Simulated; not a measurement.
# Nd2O3: which magnetic order is lowest, part 2 of 3

Aim: find out whether Nd2O3 carries moments, and which collinear order costs least.

Plane-wave spin-polarised DFT; first run at PBE with U = 6 eV on Nd f; each input names its own settings.

So far. Step 2 (Order 1, typed as ferro ++): The run ends ferromagnetic, with moments up to 2.87 μB. Step 3 (Run 2 (antiferro +−)): The run ends antiferromagnetic, with moments up to 2.87 μB.

In doubt: a part-filled 4f shell, where there is one, can sit in one of many states, so energies may not be the lowest and differences between runs may mislead.

### 4. Start 3: antiferro q=(0,0,1/2) +−+−

Level of this step: PBE with U = 6 eV on Nd f; plane-wave spin-polarised DFT, collinear, default PAW files, self-consistent single point.

Wavevectors q are in fractions of the reciprocal vectors of the first cell as typed.

To compare like with like, the orbital state of the lowest run so far is carried over.

The cell is doubled to 10 atoms to hold this order.

Contents of input.yaml:

```yaml
crystal:
  lattice:
    - [3.8471623259, 0.0, 0.0]
    - [-1.923581163, 3.3317403067, 0.0]
    - [0.0, 0.0, 12.04083086]
  atoms:
    - { symbol: Nd, position: [0.66666667, 0.33333333, 0.37606997], spin: 3.0 }
    - { symbol: Nd, position: [0.66666667, 0.33333333, 0.87606997], spin: -3.0 }
    - { symbol: Nd, position: [0.33333333, 0.66666667, 0.12393003], spin: 3.0 }
    - { symbol: Nd, position: [0.33333333, 0.66666667, 0.62393003], spin: -3.0 }
    - { symbol: O, position: [0.66666667, 0.33333333, 0.17741858] }
    - { symbol: O, position: [0.66666667, 0.33333333, 0.67741858] }
    - { symbol: O, position: [0.33333333, 0.66666667, 0.32258142] }
    - { symbol: O, position: [0.33333333, 0.66666667, 0.82258142] }
    - { symbol: O, position: [0.0, 0.0, 0.0] }
    - { symbol: O, position: [0.0, 0.0, 0.5] }
magnetization:
  spin_polarized: true
kpoints:
  mp_grid: { grid: [8, 8, 3] }
hamiltonian:
  xc: pbe
  hubbard:
    occupation_matrices:
      a0_more:
        matrix:
          - [0.1236, 0.0, 0.0, 0.0, 0.0, -0.2913, 0.0632]
          - [0.0, 0.6921, 0.0, -0.4517, 0.0104, 0.0, 0.0]
          - [0.0, 0.0, 0.6921, 0.0104, 0.4517, 0.0, 0.0]
          - [0.0, -0.4517, 0.0104, 0.3152, 0.0, 0.0, 0.0]
          - [0.0, 0.0104, 0.4517, 0.0, 0.3152, 0.0, 0.0]
          - [-0.2913, 0.0, 0.0, 0.0, 0.0, 0.8366, -0.2113]
          - [0.0632, 0.0, 0.0, 0.0, 0.0, -0.2113, 0.0776]
      a0_less:
        matrix:
          - [0.0163, 0.0, 0.0, 0.0, 0.0, 0.0003, -0.0088]
          - [0.0, 0.0098, 0.0, 0.0005, 0.0007, 0.0, 0.0]
          - [0.0, 0.0, 0.0098, 0.0007, -0.0005, 0.0, 0.0]
          - [0.0, 0.0005, 0.0007, 0.0114, 0.0, 0.0, 0.0]
          - [0.0, 0.0007, -0.0005, 0.0, 0.0114, 0.0, 0.0]
          - [0.0003, 0.0, 0.0, 0.0, 0.0, 0.0103, 0.0002]
          - [-0.0088, 0.0, 0.0, 0.0, 0.0, 0.0002, 0.0181]
      a1_more:
        matrix:
          - [0.1236, 0.0, 0.0, 0.0, 0.0, 0.2913, 0.0632]
          - [0.0, 0.6921, 0.0, 0.4517, 0.0104, 0.0, 0.0]
          - [0.0, 0.0, 0.6921, 0.0104, -0.4517, 0.0, 0.0]
          - [0.0, 0.4517, 0.0104, 0.3152, 0.0, 0.0, 0.0]
          - [0.0, 0.0104, -0.4517, 0.0, 0.3152, 0.0, 0.0]
          - [0.2913, 0.0, 0.0, 0.0, 0.0, 0.8366, 0.2113]
          - [0.0632, 0.0, 0.0, 0.0, 0.0, 0.2113, 0.0776]
      a1_less:
        matrix:
          - [0.0163, 0.0, 0.0, 0.0, 0.0, -0.0003, -0.0088]
          - [0.0, 0.0098, 0.0, -0.0005, 0.0007, 0.0, 0.0]
          - [0.0, 0.0, 0.0098, 0.0007, 0.0005, 0.0, 0.0]
          - [0.0, -0.0005, 0.0007, 0.0114, 0.0, 0.0, 0.0]
          - [0.0, 0.0007, 0.0005, 0.0, 0.0114, 0.0, 0.0]
          - [-0.0003, 0.0, 0.0, 0.0, 0.0, 0.0103, -0.0002]
          - [-0.0088, 0.0, 0.0, 0.0, 0.0, -0.0002, 0.0181]
    sites:
      - { site: 0, l: f, u_eff: 6.0, starting_ns: [{ spin: up, occupation_matrix: a0_more }, { spin: down, occupation_matrix: a0_less }] }
      - { site: 1, l: f, u_eff: 6.0, starting_ns: [{ spin: up, occupation_matrix: a0_less }, { spin: down, occupation_matrix: a0_more }] }
      - { site: 2, l: f, u_eff: 6.0, starting_ns: [{ spin: up, occupation_matrix: a1_more }, { spin: down, occupation_matrix: a1_less }] }
      - { site: 3, l: f, u_eff: 6.0, starting_ns: [{ spin: up, occupation_matrix: a1_less }, { spin: down, occupation_matrix: a1_more }] }
scf:
  occupations: { method: fermi_dirac, width: 0.1 }
  lower_state_search: "off"
checkpoint:
  write: ground.run
  compress: false
  write_wavefunctions: false
  write_every: 100000
```

Launch:

```bash
$ dft run input.yaml --threads 4 --pin off --max-ram 8192MiB --backend cpu --events-out ev --progress --plain --runs-dir out
```

Numbers of over 12 decimals in the logs are rounded to 6 here.

What it wrote:

```text
[...]
Crystal: 10 atoms, lattice volume = 154.336 Å³
Basis set: ecut = 420 eV, 2993 PW (Γ)
Bands: 63, of which v1, the nominal top of the filled ones, is band 46 counted from 1 (45 counted from 0)
Symmetry: 6 space group operations
k-points: 25 of 192 (time reversal used)
[...]
Starting moments: Σ|m| = 12 μB on 4 of 10 sites
[...]
k-point 1 ↑: bands = [... 42 lower, 10.5720, 10.6515, 10.6566, 10.6778, 15.0792, 15.1326, 15.2166, 15.2369, ... 27 higher]
  k-point 2 ↑: bands = [... 42 lower, 10.5117, 10.5735, 10.6930, 10.7540, 15.0648, 15.1462, 15.1926, 15.2445, ... 27 higher]
  k-point 24 ↓: bands = [... 42 lower, 10.2665, 10.4931, 10.5414, 10.6534, 14.7819, 15.0983, 15.1975, 15.2510, ... 27 higher]
Occupation matrices written to <dir>
[key lines of the parts left out:]
SCF converged after 17 iterations (15 of them on 63 bands)
Magnetization: 0.0000 μB (46.0000 up, 46.0000 down)
Free energy (F): -32743.268351 eV
Fermi energy:    12.792856 eV
```

It took 47 s on 4 threads of Arm Neoverse V1, shared host; peak memory 0.91 GiB.

Site moment by atom:

| atom | site moment (μB) |
| --- | --- |
| Nd1 | 2.87 |
| Nd2 | -2.87 |
| Nd3 | 2.87 |
| Nd4 | -2.87 |
| O5 | -0.02 |
| O6 | 0.02 |
| O7 | -0.02 |
| O8 | 0.02 |
| O9 | 0.00 |
| O10 | 0.00 |

The run ends antiferromagnetic, with moments up to 2.87 μB, 0.204 meV an atom above the first run in free energy.

### 5. Run 4 (antiferro q=(0,0,1/2) +−−+)

The density is converged from the given moments; the state reached depends on that start.

To compare like with like, the orbital state of the lowest run so far is carried over.

This order needs a doubled cell of 10 atoms.

Changes to input.yaml since step 4:

```diff
@@ -8,4 +8,4 @@
     - { symbol: Nd, position: [0.66666667, 0.33333333, 0.87606997], spin: -3.0 }
-    - { symbol: Nd, position: [0.33333333, 0.66666667, 0.12393003], spin: 3.0 }
-    - { symbol: Nd, position: [0.33333333, 0.66666667, 0.62393003], spin: -3.0 }
+    - { symbol: Nd, position: [0.33333333, 0.66666667, 0.12393003], spin: -3.0 }
+    - { symbol: Nd, position: [0.33333333, 0.66666667, 0.62393003], spin: 3.0 }
     - { symbol: O, position: [0.66666667, 0.33333333, 0.17741858] }
@@ -63,4 +63,4 @@
       - { site: 1, l: f, u_eff: 6.0, starting_ns: [{ spin: up, occupation_matrix: a0_less }, { spin: down, occupation_matrix: a0_more }] }
-      - { site: 2, l: f, u_eff: 6.0, starting_ns: [{ spin: up, occupation_matrix: a1_more }, { spin: down, occupation_matrix: a1_less }] }
-      - { site: 3, l: f, u_eff: 6.0, starting_ns: [{ spin: up, occupation_matrix: a1_less }, { spin: down, occupation_matrix: a1_more }] }
+      - { site: 2, l: f, u_eff: 6.0, starting_ns: [{ spin: up, occupation_matrix: a1_less }, { spin: down, occupation_matrix: a1_more }] }
+      - { site: 3, l: f, u_eff: 6.0, starting_ns: [{ spin: up, occupation_matrix: a1_more }, { spin: down, occupation_matrix: a1_less }] }
 scf:
```

What it wrote:

```text
[...]
Crystal: 10 atoms, lattice volume = 154.336 Å³
Basis set: ecut = 420 eV, 2993 PW (Γ)
Bands: 63, of which v1, the nominal top of the filled ones, is band 46 counted from 1 (45 counted from 0)
Symmetry: 6 space group operations
k-points: 25 of 192 (time reversal used)
[...]
Starting moments: Σ|m| = 12 μB on 4 of 10 sites
[...]
k-point 1 ↑: bands = [... 42 lower, 10.5075, 10.6490, 10.7062, 10.7192, 14.9673, 15.1711, 15.1778, 15.2570, ... 27 higher]
  k-point 2 ↑: bands = [... 42 lower, 10.4435, 10.6197, 10.6897, 10.7563, 14.9686, 15.1508, 15.1978, 15.2822, ... 27 higher]
  k-point 24 ↓: bands = [... 42 lower, 10.3365, 10.5196, 10.5740, 10.5869, 14.8151, 15.0335, 15.1466, 15.1887, ... 27 higher]
Occupation matrices written to <dir>
[key lines of the parts left out:]
SCF converged after 23 iterations (21 of them on 63 bands)
Magnetization: 0.0000 μB (46.0000 up, 46.0000 down)
Free energy (F): -32743.272659 eV
Fermi energy:    12.781385 eV
```

Wall time 57 s (4 threads); peak memory 0.91 GiB; 3.8 min of CPU time.

The run ends antiferromagnetic, with moments up to 2.87 μB, 0.226 meV an atom below the first run in free energy.

### 6. Start 5: antiferro q=(0,1/2,0) +−+−

To compare like with like, the orbital state of the lowest run so far is carried over.

The cell is doubled to 10 atoms to hold this order.

This run holds the same structure in another cell (b 3.847 → 7.694 Å, c 12.041 → 6.020 Å).

Contents of input.yaml:

```yaml
crystal:
  lattice:
    - [3.8471623259, 0.0, 0.0]
    - [-3.847162326, 6.6634806134, 0.0]
    - [0.0, 0.0, 6.02041543]
  atoms:
    - { symbol: Nd, position: [0.66666667, 0.166666665, 0.75213994], spin: 3.0 }
    - { symbol: Nd, position: [0.66666667, 0.666666665, 0.75213994], spin: -3.0 }
    - { symbol: Nd, position: [0.33333333, 0.333333335, 0.24786006], spin: 3.0 }
    - { symbol: Nd, position: [0.33333333, 0.833333335, 0.24786006], spin: -3.0 }
    - { symbol: O, position: [0.66666667, 0.166666665, 0.35483716] }
    - { symbol: O, position: [0.66666667, 0.666666665, 0.35483716] }
    - { symbol: O, position: [0.33333333, 0.333333335, 0.64516284] }
    - { symbol: O, position: [0.33333333, 0.833333335, 0.64516284] }
    - { symbol: O, position: [0.0, 0.0, 0.0] }
    - { symbol: O, position: [0.0, 0.5, 0.0] }
magnetization:
  spin_polarized: true
kpoints:
  mp_grid: { grid: [8, 4, 6] }
hamiltonian:
  xc: pbe
  hubbard:
    occupation_matrices:
      a0_more:
        matrix:
          - [0.1234, 0.0, 0.0, 0.0, 0.0, -0.291, 0.0627]
          - [0.0, 0.6924, 0.0, -0.4516, 0.0095, 0.0, 0.0]
          - [0.0, 0.0, 0.6924, 0.0095, 0.4516, 0.0, 0.0]
          - [0.0, -0.4516, 0.0095, 0.315, 0.0, 0.0, 0.0]
          - [0.0, 0.0095, 0.4516, 0.0, 0.315, 0.0, 0.0]
          - [-0.291, 0.0, 0.0, 0.0, 0.0, 0.8374, -0.2106]
          - [0.0627, 0.0, 0.0, 0.0, 0.0, -0.2106, 0.0772]
      a0_less:
        matrix:
          - [0.0163, 0.0, 0.0, 0.0, 0.0, 0.0002, -0.0088]
          - [0.0, 0.0098, 0.0, 0.0005, 0.0007, 0.0, 0.0]
          - [0.0, 0.0, 0.0098, 0.0007, -0.0005, 0.0, 0.0]
          - [0.0, 0.0005, 0.0007, 0.0113, 0.0, 0.0, 0.0]
          - [0.0, 0.0007, -0.0005, 0.0, 0.0113, 0.0, 0.0]
          - [0.0002, 0.0, 0.0, 0.0, 0.0, 0.0103, 0.0002]
          - [-0.0088, 0.0, 0.0, 0.0, 0.0, 0.0002, 0.0181]
      a1_more:
        matrix:
          - [0.1234, 0.0, 0.0, 0.0, 0.0, 0.291, 0.0627]
          - [0.0, 0.6924, 0.0, 0.4516, 0.0095, 0.0, 0.0]
          - [0.0, 0.0, 0.6924, 0.0095, -0.4516, 0.0, 0.0]
          - [0.0, 0.4516, 0.0095, 0.315, 0.0, 0.0, 0.0]
          - [0.0, 0.0095, -0.4516, 0.0, 0.315, 0.0, 0.0]
          - [0.291, 0.0, 0.0, 0.0, 0.0, 0.8374, 0.2106]
          - [0.0627, 0.0, 0.0, 0.0, 0.0, 0.2106, 0.0772]
      a1_less:
        matrix:
          - [0.0163, 0.0, 0.0, 0.0, 0.0, -0.0002, -0.0088]
          - [0.0, 0.0098, 0.0, -0.0005, 0.0007, 0.0, 0.0]
          - [0.0, 0.0, 0.0098, 0.0007, 0.0005, 0.0, 0.0]
          - [0.0, -0.0005, 0.0007, 0.0113, 0.0, 0.0, 0.0]
          - [0.0, 0.0007, 0.0005, 0.0, 0.0113, 0.0, 0.0]
          - [-0.0002, 0.0, 0.0, 0.0, 0.0, 0.0103, -0.0002]
          - [-0.0088, 0.0, 0.0, 0.0, 0.0, -0.0002, 0.0181]
    sites:
      - { site: 0, l: f, u_eff: 6.0, starting_ns: [{ spin: up, occupation_matrix: a0_more }, { spin: down, occupation_matrix: a0_less }] }
      - { site: 1, l: f, u_eff: 6.0, starting_ns: [{ spin: up, occupation_matrix: a0_less }, { spin: down, occupation_matrix: a0_more }] }
      - { site: 2, l: f, u_eff: 6.0, starting_ns: [{ spin: up, occupation_matrix: a1_more }, { spin: down, occupation_matrix: a1_less }] }
      - { site: 3, l: f, u_eff: 6.0, starting_ns: [{ spin: up, occupation_matrix: a1_less }, { spin: down, occupation_matrix: a1_more }] }
scf:
  occupations: { method: fermi_dirac, width: 0.1 }
  lower_state_search: "off"
checkpoint:
  write: ground.run
  compress: false
  write_wavefunctions: false
  write_every: 100000
```

What it wrote:

```text
[...]
Crystal: 10 atoms, lattice volume = 154.336 Å³
Basis set: ecut = 420 eV, 3007 PW (Γ)
Bands: 63, of which v1, the nominal top of the filled ones, is band 46 counted from 1 (45 counted from 0)
Symmetry: 2 space group operations
k-points: 66 of 192 (time reversal used)
[...]
Starting moments: Σ|m| = 12 μB on 4 of 10 sites
[...]
k-point 1 ↑: bands = [... 42 lower, 10.4965, 10.5713, 10.6486, 10.6581, 14.8229, 15.0797, 15.2119, 15.2198, ... 27 higher]
  k-point 2 ↑: bands = [... 42 lower, 10.4659, 10.5633, 10.6711, 10.7240, 14.9855, 15.1112, 15.2201, 15.2234, ... 27 higher]
  k-point 65 ↓: bands = [... 42 lower, 10.4793, 10.4793, 10.7541, 10.7541, 15.1015, 15.1015, 15.1951, 15.1951, ... 27 higher]
Occupation matrices written to <dir>
[key lines of the parts left out:]
SCF converged after 17 iterations (15 of them on 63 bands)
Magnetization: 0.0000 μB (46.0000 up, 46.0000 down)
Free energy (F): -32743.269587 eV
Fermi energy:    12.798862 eV
```

It took 63 s on 4 threads; peak memory 1.4 GiB; 4.2 min of CPU time.

The run ends antiferromagnetic, with moments up to 2.87 μB, 0.0808 meV an atom above the first run in free energy.

### 7. Run 6 (antiferro q=(0,1/2,0) +−−+)

The shells start from the occupation matrices of the lowest run so far, in the hope that the orders share one orbital state.

This order needs a doubled cell of 10 atoms.

Changes to input.yaml since step 6:

```diff
@@ -8,4 +8,4 @@
     - { symbol: Nd, position: [0.66666667, 0.666666665, 0.75213994], spin: -3.0 }
-    - { symbol: Nd, position: [0.33333333, 0.333333335, 0.24786006], spin: 3.0 }
-    - { symbol: Nd, position: [0.33333333, 0.833333335, 0.24786006], spin: -3.0 }
+    - { symbol: Nd, position: [0.33333333, 0.333333335, 0.24786006], spin: -3.0 }
+    - { symbol: Nd, position: [0.33333333, 0.833333335, 0.24786006], spin: 3.0 }
     - { symbol: O, position: [0.66666667, 0.166666665, 0.35483716] }
@@ -63,4 +63,4 @@
       - { site: 1, l: f, u_eff: 6.0, starting_ns: [{ spin: up, occupation_matrix: a0_less }, { spin: down, occupation_matrix: a0_more }] }
-      - { site: 2, l: f, u_eff: 6.0, starting_ns: [{ spin: up, occupation_matrix: a1_more }, { spin: down, occupation_matrix: a1_less }] }
-      - { site: 3, l: f, u_eff: 6.0, starting_ns: [{ spin: up, occupation_matrix: a1_less }, { spin: down, occupation_matrix: a1_more }] }
+      - { site: 2, l: f, u_eff: 6.0, starting_ns: [{ spin: up, occupation_matrix: a1_less }, { spin: down, occupation_matrix: a1_more }] }
+      - { site: 3, l: f, u_eff: 6.0, starting_ns: [{ spin: up, occupation_matrix: a1_more }, { spin: down, occupation_matrix: a1_less }] }
 scf:
```

What it wrote:

```text
[...]
Crystal: 10 atoms, lattice volume = 154.336 Å³
Basis set: ecut = 420 eV, 3007 PW (Γ)
Bands: 63, of which v1, the nominal top of the filled ones, is band 46 counted from 1 (45 counted from 0)
Symmetry: 2 space group operations
k-points: 66 of 192 (time reversal used)
[...]
Starting moments: Σ|m| = 12 μB on 4 of 10 sites
[...]
k-point 1 ↑: bands = [... 42 lower, 10.4801, 10.5869, 10.6435, 10.6626, 14.7729, 15.1669, 15.2256, 15.2638, ... 27 higher]
  k-point 2 ↑: bands = [... 42 lower, 10.4834, 10.6069, 10.6296, 10.7121, 14.9267, 15.1937, 15.2326, 15.2589, ... 27 higher]
  k-point 65 ↓: bands = [... 42 lower, 10.3734, 10.5715, 10.6758, 10.8107, 15.1364, 15.1383, 15.1656, 15.2070, ... 27 higher]
Occupation matrices written to <dir>
[key lines of the parts left out:]
SCF converged after 17 iterations (15 of them on 63 bands)
Magnetization: 0.0000 μB (46.0000 up, 46.0000 down)
Free energy (F): -32743.268976 eV
Fermi energy:    12.793853 eV
```

Run time: 63 s. Hardware: 4 threads; peak memory 1.4 GiB; 4.2 min of CPU time.

The run ends antiferromagnetic, with moments up to 2.87 μB, 0.142 meV an atom above the first run in free energy.

### 8. Order 7, typed as antiferro +−

The same order again, its shells started from the orbital state of the lowest run.

Changes to input.yaml since step 7:

```diff
@@ -3,15 +3,10 @@
     - [3.8471623259, 0.0, 0.0]
-    - [-3.847162326, 6.6634806134, 0.0]
+    - [-1.923581163, 3.3317403067, 0.0]
     - [0.0, 0.0, 6.02041543]
   atoms:
-    - { symbol: Nd, position: [0.66666667, 0.166666665, 0.75213994], spin: 3.0 }
-    - { symbol: Nd, position: [0.66666667, 0.666666665, 0.75213994], spin: -3.0 }
-    - { symbol: Nd, position: [0.33333333, 0.333333335, 0.24786006], spin: -3.0 }
-    - { symbol: Nd, position: [0.33333333, 0.833333335, 0.24786006], spin: 3.0 }
-    - { symbol: O, position: [0.66666667, 0.166666665, 0.35483716] }
-    - { symbol: O, position: [0.66666667, 0.666666665, 0.35483716] }
-    - { symbol: O, position: [0.33333333, 0.333333335, 0.64516284] }
-    - { symbol: O, position: [0.33333333, 0.833333335, 0.64516284] }
+    - { symbol: Nd, position: [0.66666667, 0.33333333, 0.75213994], spin: 3.0 }
+    - { symbol: Nd, position: [0.33333333, 0.66666667, 0.24786006], spin: -3.0 }
+    - { symbol: O, position: [0.66666667, 0.33333333, 0.35483716] }
+    - { symbol: O, position: [0.33333333, 0.66666667, 0.64516284] }
     - { symbol: O, position: [0.0, 0.0, 0.0] }
-    - { symbol: O, position: [0.0, 0.5, 0.0] }
 magnetization:
@@ -19,3 +14,3 @@
 kpoints:
-  mp_grid: { grid: [8, 4, 6] }
+  mp_grid: { grid: [8, 8, 6] }
 hamiltonian:
@@ -62,5 +57,3 @@
       - { site: 0, l: f, u_eff: 6.0, starting_ns: [{ spin: up, occupation_matrix: a0_more }, { spin: down, occupation_matrix: a0_less }] }
-      - { site: 1, l: f, u_eff: 6.0, starting_ns: [{ spin: up, occupation_matrix: a0_less }, { spin: down, occupation_matrix: a0_more }] }
-      - { site: 2, l: f, u_eff: 6.0, starting_ns: [{ spin: up, occupation_matrix: a1_less }, { spin: down, occupation_matrix: a1_more }] }
-      - { site: 3, l: f, u_eff: 6.0, starting_ns: [{ spin: up, occupation_matrix: a1_more }, { spin: down, occupation_matrix: a1_less }] }
+      - { site: 1, l: f, u_eff: 6.0, starting_ns: [{ spin: up, occupation_matrix: a1_less }, { spin: down, occupation_matrix: a1_more }] }
 scf:
```

What it wrote:

```text
[...]
Crystal: 5 atoms, lattice volume = 77.168 Å³
Basis set: ecut = 420 eV, 1485 PW (Γ)
Bands: 32, of which v1, the nominal top of the filled ones, is band 23 counted from 1 (22 counted from 0)
Symmetry: 3 space group operations
k-points: 68 of 384 (time reversal used)
[...]
Starting moments: Σ|m| = 6 μB on 2 of 5 sites
[...]
k-point 1 ↑: bands = [... 19 lower, 9.2711, 10.5538, 10.6337, 10.6482, 15.0872, 15.2407, 15.2762, 15.2804, ... 12 higher]
  k-point 2 ↑: bands = [... 19 lower, 9.5702, 10.2735, 10.5934, 10.6711, 15.1303, 15.2608, 15.2871, 15.2920, ... 12 higher]
  k-point 67 ↓: bands = [... 19 lower, 10.0036, 10.0507, 10.3062, 10.5674, 14.8168, 15.1971, 15.2492, 15.3941, ... 12 higher]
Occupation matrices written to <dir>
[key lines of the parts left out:]
SCF converged after 17 iterations (15 of them on 32 bands)
Magnetization: 0.0000 μB (23.0000 up, 23.0000 down)
Free energy (F): -16371.635295 eV
Fermi energy:    12.800454 eV
```

It took 25 s on 4 threads; peak memory 0.65 GiB.

The run ends antiferromagnetic, with moments up to 2.87 μB.

It ends on the same state as the earlier run of this order.

### 9. Run 8 (ferro ++)

The same order again, its shells started from the orbital state of the lowest run.

Changes to input.yaml since step 8:

```diff
@@ -7,3 +7,3 @@
     - { symbol: Nd, position: [0.66666667, 0.33333333, 0.75213994], spin: 3.0 }
-    - { symbol: Nd, position: [0.33333333, 0.66666667, 0.24786006], spin: -3.0 }
+    - { symbol: Nd, position: [0.33333333, 0.66666667, 0.24786006], spin: 3.0 }
     - { symbol: O, position: [0.66666667, 0.33333333, 0.35483716] }
@@ -57,3 +57,3 @@
       - { site: 0, l: f, u_eff: 6.0, starting_ns: [{ spin: up, occupation_matrix: a0_more }, { spin: down, occupation_matrix: a0_less }] }
-      - { site: 1, l: f, u_eff: 6.0, starting_ns: [{ spin: up, occupation_matrix: a1_less }, { spin: down, occupation_matrix: a1_more }] }
+      - { site: 1, l: f, u_eff: 6.0, starting_ns: [{ spin: up, occupation_matrix: a1_more }, { spin: down, occupation_matrix: a1_less }] }
 scf:
```

What it wrote:

```text
[...]
Crystal: 5 atoms, lattice volume = 77.168 Å³
Basis set: ecut = 420 eV, 1485 PW (Γ)
Bands: 32, of which v1, the nominal top of the filled ones, is band 23 counted from 1 (22 counted from 0)
Symmetry: 6 space group operations
k-points: 50 of 384 (time reversal used)
[...]
Starting moments: Σ|m| = 6 μB on 2 of 5 sites
[...]
k-point 1 ↑: bands = [... 19 lower, 8.5712, 8.7595, 9.1977, 9.2965, 10.6130, 10.6790, 10.7567, 14.9316, ... 12 higher]
  k-point 2 ↑: bands = [... 19 lower, 8.5551, 8.8355, 9.2089, 9.5947, 10.2936, 10.6687, 10.8039, 14.9902, ... 12 higher]
  k-point 49 ↓: bands = [... 19 lower, 10.5263, 15.5684, 16.0606, 16.3625, 16.3902, 16.5809, 16.5842, 16.6598, ... 12 higher]
Occupation matrices written to <dir>
[key lines of the parts left out:]
SCF converged after 16 iterations (14 of them on 32 bands)
Magnetization: 6.0000 μB (26.0000 up, 20.0000 down)
Free energy (F): -16371.635198 eV
Fermi energy:    12.765965 eV
```

The job ended after 18 s (4 threads; peak memory 0.55 GiB).

The run ends ferromagnetic, with moments up to 2.87 μB.

It ends on the same state as the earlier run of this order.

(Part 2 of 3 ends here.)

[Logs and program files are shortened in this print: banners, set-up blocks, solver, clock and traceback lines can be left out without a mark of their own.]

[Logs are printed without paths, hosts, clocks, repeated set-up lines and the standing remarks that a program may print on its own settings, such as how far it seeks lower states.]

[Hosts, paths, dates, database ids (printed as entryN), source tags and the programs' standing remarks are cut or masked in the printed files.]

[Where a cell is said to come from a database of computed structures, the database is the Materials Project.]
